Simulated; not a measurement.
# Bands by layer and vacuum level of the (110) face of WSi2 (12-atom slab), part 2 of 4

Wanted: the bands by layer, the work function or ionisation potential, and valence spectra of the (110) face of WSi2 (12-atom slab). Spin–orbit coupling is left out of the bands unless a step names it.

DFT, PBE, plane-wave PAW, scalar-relativistic; PAW set soft_1.

So far, work function, upper face (eV): step 2 (relaxing the atoms) 4.32.

**3. Layer-resolved bands, DOS and potential (continued)**

A(k,E), total over k along the path and E. Zero: Fermi level.

Ten even steps from '_' (0.1 eV⁻¹) to '@' (8.4 eV⁻¹), each cell a mean:
```
++==--==::....::==++++========++**++==++++--......==++++====
--====....______......::++++++====--==--..________......::==
++++::....________::--==::::::..::--==..__..________..::==--
::::==..____________::________::::::::--::____________::..__
::====--::::--....::....--------::..__..::..::--::..::....--
::..__--==%%@@%%++::--::____..::====--::--==##@@%%**--::::..
++==..--##==::==++==....::::::::::::==----**++::==++++::....
++++##**--____..----==--::::::::::::--++**==..__..----==--::
--==--::....::::::==++::....--======--::::....::::::--++--..
==--==--..::::::--====**%%##++==++**##**==::::::::::====**##
%%%%@@%%%%##########**####**##@@%%**++##@@%%##########****##
==++++##%%**++**##++--::::--++--++**==----####++******==::::
__..::==++==--------==++**==--==----++++**====------::==++**
::::----::::::----====++====::::..__..----==--::----====++==
::----::--==++======--::------..____....__::==++==++==--::--
++==....::------::::--::..----..::--::::--::------::::----::
--::::::::::++::..--==++**--..--::__::::--..::++--::::--++**
..::..__..--++==--..______::..........::..::--++++--::______
______::====----::__________::....::::____..--------..______
..____::--::..::::--__________--++--______----..::::--..____
__....::::____..::..::..____....__..____--::______::__::..__
____..::..______......::--::________..::--..______....__::--
```
Columns: k along the path (Å⁻¹) from 0 to 3.79 (not evenly spaced); rows upwards: E (eV) from -7.7 to 3.07.

A(k,E), top over k along the path and E. Zero: Fermi level.

Ten even steps from '_' (0.02 eV⁻¹) to '@' (3.43 eV⁻¹), each cell a mean:
```
====::::..__....::------------==++==------..__....::--------
------________________::--------::::--::________________..--
----..____________..::--::::..__..::::..______________..--::
....--..____________::________......::::..____________::..__
..::--::..::--....::....--------::..__..::....--::..::....--
..____----%%@@%%++----::______::--==--::--==##@@%%**--::::..
----..--%%++::++++==............::::----==****::==++++::__..
==++%%##==____..==----::......::::::--++**++..__..----==::..
--==::::....::..::====::__..----------::::....::..::--==--..
--::----........::----**####++--==++**++--........::----++##
****++==++++========--========****==--==**++==========--====
----==++**==--++++==::......::..::--::::::++++--++++==--....
____::------::::::::--====--::::..::----==--::::..::..--====
::::::....::::::::--====----::....__..::::::::::--::::--==--
..::::..::--++------::::--::::..____..____::--++------::::::
----......::::::::::::....::::....--::::--::::::::::::::::..
::::::::..::==::....::--==::..::..__..::::..::==::....::--==
________..------::________....__............------::..______
______..::::....::__________..........____..::....::________
..____::::..__....::__________::--::______--..__....::______
__....::________..__....____..____..____--..______..__::..__
____....__________..__..::..________..::..__________..__..::
```
Columns: k along the path (Å⁻¹) from 0 to 3.79 (not evenly spaced); rows upwards: E (eV) from -7.7 to 3.07.

A(k,E), middle over k along the path and E. Zero: Fermi level.

Ten even steps from '_' (0.03 eV⁻¹) to '@' (4.00 eV⁻¹), each cell a mean:
```
--::--==--....--++**++--------====----==++==....::++****==--
::::--::::______::....::====------------::....____........==
----::::..________::::--::::....::----____..________..::--::
::::--::____________..________....::::::::____________..____
::==--::....::..__..____..........______......::..__..____..
--..__....::::--::......______..::::......::::::--::..__..__
++--____..________..__....::::..::::--..____________..__....
::--::....______..__::--::::........::::::..__________..--::
..--::____........::--..____..::::::::::..____......::--..__
----==::..::::::::----------::::--==++++--..::::::::--==----
++**@@@@####**####%%##########%%**++==##@@##****####%%######
====--**%%++++++++==--::--++**==##%%++----****++++++==--::--
____..======------::--====--::==----++++**==--------::--====
....----::....::==--::::::::::..____..::::==::..::====::::::
..----..::--::------::....::--..____..____::--::--==----....
++==......--::::....--::..--::__..::....::..--::--....----::
--::........==....--==++##--__::..__..::::....--....::==++**
::::::____..==----..______::::__......::::::::====--::..____
______::--++==--::__________::......::____..--==--::________
..____..::==::--::::__________--==--______::==::--::::..____
____....::____..::__....____........____..==..__..::__....__
______::..______::..__..--::________....==..______....__..--
```
Columns: k along the path (Å⁻¹) from 0 to 3.79 (not evenly spaced); rows upwards: E (eV) from -7.7 to 3.07.

Peaks of A(k,E) at the labelled points: for each region the eleven nearest the zero at most, each over 6 % of that point's highest, and the highest may be left out; weight and spread sum the levels within three half widths or 0.3 eV, so near peaks share levels. Peaks of the spectral function, the first 40 of 160 rows:

```tsv
point	weight on	E (eV)	A (1/eV)	weight near the peak	rms spread of levels (eV)
(½,0)	total	-1.84	9.524	3	0.064
(½,0)	total	-1.42	4.775	1	0
(½,0)	total	-0.92	5.331	3	0.124
(½,0)	total	-0.76	6.199	3	0.124
(½,0)	total	-0.64	5.905	3	0.124
(½,0)	total	-0.3	4.948	1	0
(½,0)	total	0.06	7.459	2	0.033
(½,0)	total	0.38	4.738	2	0.144
(½,0)	total	1	4.308	1	0
(½,0)	total	1.62	5.423	3	0.095
(½,0)	total	1.8	8.423	3	0.095
(½,0)	top	-1.84	2.687	0.86	0.066
(½,0)	top	-1.42	1.614	0.341	0
(½,0)	top	-0.92	2.08	1.203	0.125
(½,0)	top	-0.76	2.41	1.203	0.125
(½,0)	top	-0.64	2.327	1.203	0.125
(½,0)	top	-0.3	1.221	0.231	0
(½,0)	top	0.08	1.833	0.679	0.145
(½,0)	top	0.38	0.987	0.488	0.141
(½,0)	top	1	1.35	0.316	0
(½,0)	top	1.62	1.541	0.929	0.091
(½,0)	top	1.8	2.75	0.929	0.091
(½,0)	middle	-1.84	4.166	1.286	0.061
(½,0)	middle	-1.42	1.552	0.318	0
(½,0)	middle	-0.92	1.173	0.596	0.122
(½,0)	middle	-0.76	1.382	0.596	0.122
(½,0)	middle	-0.64	1.255	0.596	0.122
(½,0)	middle	-0.3	2.514	0.54	0
(½,0)	middle	0.04	3.878	1.038	0.033
(½,0)	middle	0.38	2.775	1.03	0.142
(½,0)	middle	1	1.613	0.369	0
(½,0)	middle	1.62	2.348	1.145	0.098
(½,0)	middle	1.8	2.933	1.145	0.098
Γ	total	-3.36	4.527	1	0
Γ	total	-2.84	7.339	3	0.11
Γ	total	-2.62	5.628	3	0.11
Γ	total	-2.22	8.283	3	0.071
Γ	total	-1.8	7.283	2	0.036
Γ	total	-1.04	4.261	1	0
Γ	total	0.26	10.84	4	0.097
```

The DOS has structure finer than the step of the table below, so its rows give means over 1 eV, whole bins alone (the curve runs from -15.0 to 2.77 eV). Peaks (eV: height): total -9.0: 4.34, -2.0: 14.4, -0.9: 7.33, -0.4: 8.4; W 5d -2.0: 7.17, -0.9: 4.46, -0.4: 5.48; Si 3p -5.2: 3.00, -2.0: 6.14, -0.9: 2.23, -0.5: 2.26; Si 3s -11.2: 1.19, -9.9: 1.52, -9.0: 2.33, -8.3: 1.93; W 6s -11.8: 0.420, -11.2: 0.395, -5.7: 0.368, 0.7: 0.341.

* holds the states left over by the projection beside any projected weight of its own. The DOS by E, zero at the Fermi level; means over each step; values in states/eV/cell:

```tsv
E (eV)	total	W 5d	Si 3p	Si 3s	W 6s	W 6p*
-14	2.0e-4	0	1.1e-5	1.1e-4	7.8e-5	6.2e-7
-13	0.458	0.00253	0.0487	0.242	0.159	0.00255
-12	1.06	0.0188	0.205	0.555	0.268	0.0143
-11	1.69	0.0702	0.436	0.890	0.259	0.0320
-10	2.44	0.216	0.675	1.26	0.243	0.0450
-9	3.69	0.637	0.916	1.90	0.174	0.0629
-8	3.08	0.635	0.946	1.36	0.0915	0.0470
-7	2.52	0.613	0.852	0.938	0.0868	0.0299
-6	3.18	0.756	1.64	0.477	0.263	0.0433
-5	4.59	1.22	2.59	0.446	0.247	0.0810
-4	4.87	1.58	2.39	0.540	0.238	0.117
-3	7.25	3.59	2.73	0.502	0.232	0.195
-2	11.8	6.17	4.71	0.464	0.124	0.379
-1	5.80	3.54	1.77	0.199	0.0750	0.209
0	6.45	3.89	1.74	0.360	0.159	0.309
1	3.67	1.78	0.995	0.538	0.140	0.223
2	4.36	1.87	1.51	0.600	0.109	0.269
```

Sums over each group's atoms; a table of it gives point samples, which can step over narrow peaks. The DOS of the group by E, zero at the Fermi level; 7 of 16 lines; values in states/eV:

```tsv
E (eV)	layer 1: W 5d	other layers: W 5d	layer 2: W 5d	layer 3: W 5d	layer 1: Si 3p	other layers: Si 3p	layer 2: Si 3p
-14.0	0	0	0	0	0	0	0
-13.5	3.3e-6	3.3e-6	3.3e-5	3.3e-5	3.0e-4	3.0e-4	1.8e-4
-13.0	2.9e-4	2.9e-4	0.00113	0.00113	0.0126	0.0126	0.0136
-12.5	0.00108	0.00108	0.00184	0.00184	0.0190	0.0190	0.0368
-12.0	0.00410	0.00410	0.00604	0.00604	0.0300	0.0300	0.0783
-11.5	0.00641	0.00641	0.0107	0.0107	0.0444	0.0444	0.101
-11.0	0.00780	0.00780	0.0143	0.0143	0.0530	0.0530	0.110
-10.5	0.0289	0.0289	0.0392	0.0392	0.0814	0.0814	0.189
-10.0	0.0452	0.0452	0.0663	0.0663	0.136	0.136	0.251
-9.5	0.0660	0.0660	0.118	0.118	0.145	0.145	0.238
-9.0	0.133	0.133	0.284	0.284	0.181	0.181	0.284
-8.5	0.114	0.114	0.171	0.171	0.224	0.224	0.279
-8.0	0.127	0.127	0.198	0.198	0.212	0.212	0.246
-7.5	0.139	0.139	0.151	0.151	0.167	0.167	0.217
-7.0	0.159	0.159	0.178	0.178	0.201	0.201	0.262
-6.5	0.133	0.133	0.157	0.157	0.229	0.229	0.284
-6.0	0.126	0.126	0.192	0.192	0.245	0.245	0.456
-5.5	0.190	0.190	0.279	0.279	0.445	0.445	0.716
-5.0	0.283	0.283	0.301	0.301	0.589	0.589	0.570
-4.5	0.377	0.377	0.320	0.320	0.844	0.844	0.534
-4.0	0.394	0.394	0.422	0.422	0.770	0.770	0.488
-3.5	0.395	0.395	0.652	0.652	0.617	0.617	0.558
-3.0	0.721	0.721	1.12	1.12	0.657	0.657	0.653
-2.5	0.829	0.829	1.66	1.66	0.768	0.768	0.898
-2.0	1.49	1.49	2.02	2.02	1.27	1.27	1.72
-1.5	1.33	1.33	0.787	0.787	0.871	0.871	0.483
-1.0	1.44	1.44	0.588	0.588	0.602	0.602	0.403
-0.5	1.73	1.73	0.683	0.683	0.770	0.770	0.240
0.0	1.18	1.18	0.692	0.692	0.670	0.670	0.151
0.5	1.03	1.03	0.523	0.523	0.532	0.532	0.213
1.0	0.275	0.275	0.285	0.285	0.248	0.248	0.0917
1.5	0.342	0.342	0.381	0.381	0.395	0.395	0.242
2.0	0.351	0.351	0.451	0.451	0.349	0.349	0.248
2.5	0.481	0.481	0.688	0.688	0.613	0.613	0.384
```

This run's widths, added to any smearing of the DOS itself: Gaussian 0.45 eV, Lorentzian 0.2 eV plus 0.08 an eV of depth. Table of intensity by binding energy, zero at the Fermi level; values in % of the maximum within 13 eV:

```tsv
binding energy (eV)	21.2 eV	60 eV	100 eV	1486.7 eV	5414.7 eV
-1	3.05	3.10	3.02	3.09	3.11
0	40.0	39.0	33.8	39.0	39.5
1	65.1	64.5	57.9	63.8	64.4
2	99.7	99.7	99.7	99.7	99.8
3	60.9	61.4	63.8	62.5	62.9
4	30.8	35.7	44.6	33.9	33.7
5	22.1	28.0	38.7	25.4	25.0
6	14.9	19.5	28.4	18.5	18.4
7	12.1	16.6	24.7	17.1	16.7
8	11.2	16.5	26.5	17.8	17.3
9	10.1	16.2	27.8	18.3	17.9
10	5.38	10.5	20.2	12.1	12.1
11	2.33	6.29	13.3	7.54	7.79
12	-	3.67	8.12	4.69	5.10
13	-	1.89	4.13	2.52	2.82
14	-	0.897	1.77	1.11	1.20
15	-	0.554	1.00	0.647	0.678
```

Maxima picked by a test of local sharpness, so broad peaks and shoulders can be missing; peaks within 0.45 eV of a curve's cut are left out. Valence peaks, by row:

```tsv
photon energy (eV)	binding energy (eV)	height (% of the maximum within 13 eV)	main shell	its share (%)
21.2	2	100	W 5d	97.69
21.2	0.5	72.99	W 5d	98.52
60	2	100	W 5d	82.21
60	0.5	71.39	W 5d	88.47
100	2	100	W 5d	53.09
100	0.5	61.5	W 5d	65.28
1487	2	100	W 5d	92.2
1487	0.5	70.99	W 5d	94.81
5415	2	100	W 5d	94.69
5415	0.5	71.88	W 5d	95.97
```

The planar mean, electrostatic potential oscillates, so the rows of the table below give means over windows of 1 Å about each position, cut where the curve ends. Its maxima inside the range that stand out by 2 % of the span (Å: eV): 9.1: -1.62, 11.4: -1.57, 13.7: -1.62. Its minima: 8.1: -16.1, 10.3: -16.6, 12.5: -16.6, 14.7: -16.1.

From the Fermi level. Planar mean, electrostatic potential against z; means over each step:

```tsv
z (Å)	planar mean, electrostatic potential (eV)
0	4.34
1	4.34
2	4.34
3	4.33
4	4.33
5	4.29
6	3.80
7	-2.36
8	-14.7
9	-4.62
10	-13.7
11	-7.60
12	-10.2
13	-11.5
14	-6.31
15	-14.0
16	-0.0247
17	4.00
18	4.31
19	4.33
20	4.34
21	4.34
22	4.34
```

Shapes are the site's partial DOS without matrix elements, which overweights lines from ligand s bands. Intensity against emission energy less the core level's binding energy, zero at the Fermi level; read off at these points; values in % of the unpolarised maximum:

```tsv
emission energy less the core level's binding energy (eV)	Si K-beta	Si K-beta, E along x	Si K-beta, E along y	Si K-beta, E along z	Si L2,3	W L-beta5
-15	1.12	1.19	1.16	1.02	2.74	7.00
-14	1.73	1.81	1.77	1.61	5.53	8.55
-13	3.30	3.38	3.36	3.14	16.8	10.7
-12	6.49	6.66	6.69	6.11	32.9	13.5
-11	10.9	11.3	11.5	9.97	50.9	17.4
-10	16.2	17.5	17.0	14.1	73.9	22.4
-9	20.9	25.8	21.8	15.1	99.7	28.2
-8	23.0	29.8	24.6	14.5	78.4	34.7
-7	25.9	33.3	28.5	15.8	58.6	42.4
-6	39.6	46.4	44.4	27.9	33.7	52.3
-5	55.8	56.3	58.0	53.1	30.2	64.9
-4	58.8	52.2	56.3	67.9	34.2	79.9
-3	68.2	61.8	69.0	73.8	32.8	93.9
-2	99.7	92.6	95.7	111	30.9	100.0
-1	51.2	46.2	47.1	59.9	16.0	92.7
0	26.7	26.1	27.5	22.8	7.90	74.7
1	5.07	4.87	5.03	5.06	0.920	54.1
```

Sums over each group's atoms; left-over states aren't shared out by site. Site centres, by row:

```tsv
group	element	shell	occupied states	centre of occupied part (eV)	centre up to the window's top (eV)
layer 1	Si	3s	2.532	-7.593	-6.06
layer 1	Si	3p	5.237	-3.798	-2.733
layer 1	W	6s	0.6351	-6.716	-5.227
layer 1	W	5d	5.319	-2.559	-1.653
layer 2	W	6s	0.6255	-7.778	-6.912
layer 2	W	5d	5.339	-3.262	-2.182
layer 2	Si	3s	2.403	-7.959	-6.784
layer 2	Si	3p	5.193	-4.664	-3.901
layer 3	Si	3s	2.403	-7.959	-6.784
layer 3	Si	3p	5.193	-4.664	-3.901
layer 3	W	6s	0.6255	-7.778	-6.912
layer 3	W	5d	5.339	-3.262	-2.182
other layers	Si	3s	2.532	-7.593	-6.06
other layers	Si	3p	5.237	-3.798	-2.733
other layers	W	6s	0.6351	-6.716	-5.227
other layers	W	5d	5.319	-2.559	-1.653
```

Shapes are the site's partial DOS without matrix elements, which overweights lines from ligand s bands. Emission peaks, by row:

```tsv
line	energy (eV)	height (%)
Si K-beta	-2	100
Si K-beta, E along x	-5	56.34
Si K-beta, E along x	-2	92.85
Si K-beta, E along y	-5.15	58.28
Si K-beta, E along y	-2.05	96.2
Si K-beta, E along y	-0.5	45.9
Si K-beta, E along z	-4.05	67.94
Si K-beta, E along z	-1.95	111.2
Si L2,3	-9.05	100
Si L2,3	-4.1	34.56
Si L2,3	-3.45	36.28
Si L2,3	-1.9	31.32
Si L2,3	-0.95	16.31
Si L2,3	-0.45	14.48
W L-beta5	-2.05	100
```

Broadened DOS, unweighted empty DOS against E, zero at the Fermi level; read off at these points:

E (eV), broadened DOS, unweighted empty DOS (states/eV/cell) and a bar:
```
    -0.93       0.00 
    -0.82       0.00 
    -0.72       0.00 
    -0.62       0.01 
    -0.53       0.05 
    -0.42       0.16 #
    -0.33       0.41 ##
    -0.23       0.90 #####
    -0.03       2.69 ##############
     0.07       3.75 ####################
     0.17       4.65 #########################
     0.28       5.26 ############################
     0.38       5.57 ##############################
     0.47       5.64 ##############################
     0.57       5.48 #############################
     0.68       5.11 ###########################
     0.78       4.55 ########################
     0.88       3.88 #####################
     0.97       3.26 #################
     1.07       2.84 ###############
     1.18       2.69 ##############
     1.27       2.80 ###############
     1.48       3.44 ##################
     1.57       3.75 ####################
     1.68       3.95 #####################
     1.77       4.04 ######################
     1.88       4.06 ######################
     1.98       4.10 ######################
     2.08       4.21 ######################
     2.17       4.44 ########################
```

Recipe: projected DOS times atomic cross section and asymmetry factor (unpolarised light, 45° from the beam), occupied states only, Fermi edge at 300 K, a Lorentzian width of 0.2 eV growing by 0.08 eV per eV of binding energy, and a resolution of 0.45 eV. Each atom is damped by exp[−depth/(λ cos θ)], θ = 0° from the normal, λ from the universal curve. Curves are cut 10 eV under the photon energy, above any shell that the free atom's threshold puts out of reach, or at the lower edge of the window: 11.2 eV at 21.2 eV, 15.1 eV at 60 eV, 15.1 eV at 100 eV, 15.1 eV at 1486.7 eV and 15.1 eV at 5414.7 eV. A star in tables and legends marks shells that hold the states left over by the projection (1.8 % of the filled ones), a stand-in for orbitals that the files don't project on. Matrix elements of the solid and inelastic losses aren't modelled, nor non-dipole terms, which matter above 3 keV.

Share of each shell in the spectrum's area (%), by photon energy:

```tsv
shell	21.2 eV	60 eV	100 eV	1486.7 eV	5414.7 eV
Si 3s	0.7	8.2	18.8	12.3	11.3
Si 3p	2.4	17.8	40.0	5.0	1.5
W 6s	0.1	0.2	0.6	1.5	3.6
W 5d	96.6	73.6	40.4	80.9	82.9
```

The run (SCF, states at listed k-points and DOS, PBE, Si2W, 12 atoms, k-mesh 10×10×1, cutoff 420 eV) took 60 s on 4 threads of Intel Xeon at 2.50GHz (Skylake/Cascade Lake), shared host.

(Part 2 of 4 ends here.)

[Logs are printed without paths, hosts, clocks, repeated set-up lines and the standing remarks that a program may print on its own settings, such as how far it seeks lower states.]

[Hosts, paths, dates, database ids (printed as entryN), source tags and the programs' standing remarks are cut or masked in the printed files.]

[Maps of the electrostatic potential energy from the program leave out the sawtooth potential of an applied field or a dipole correction, so their vacuum need not be flat; work functions include it.]
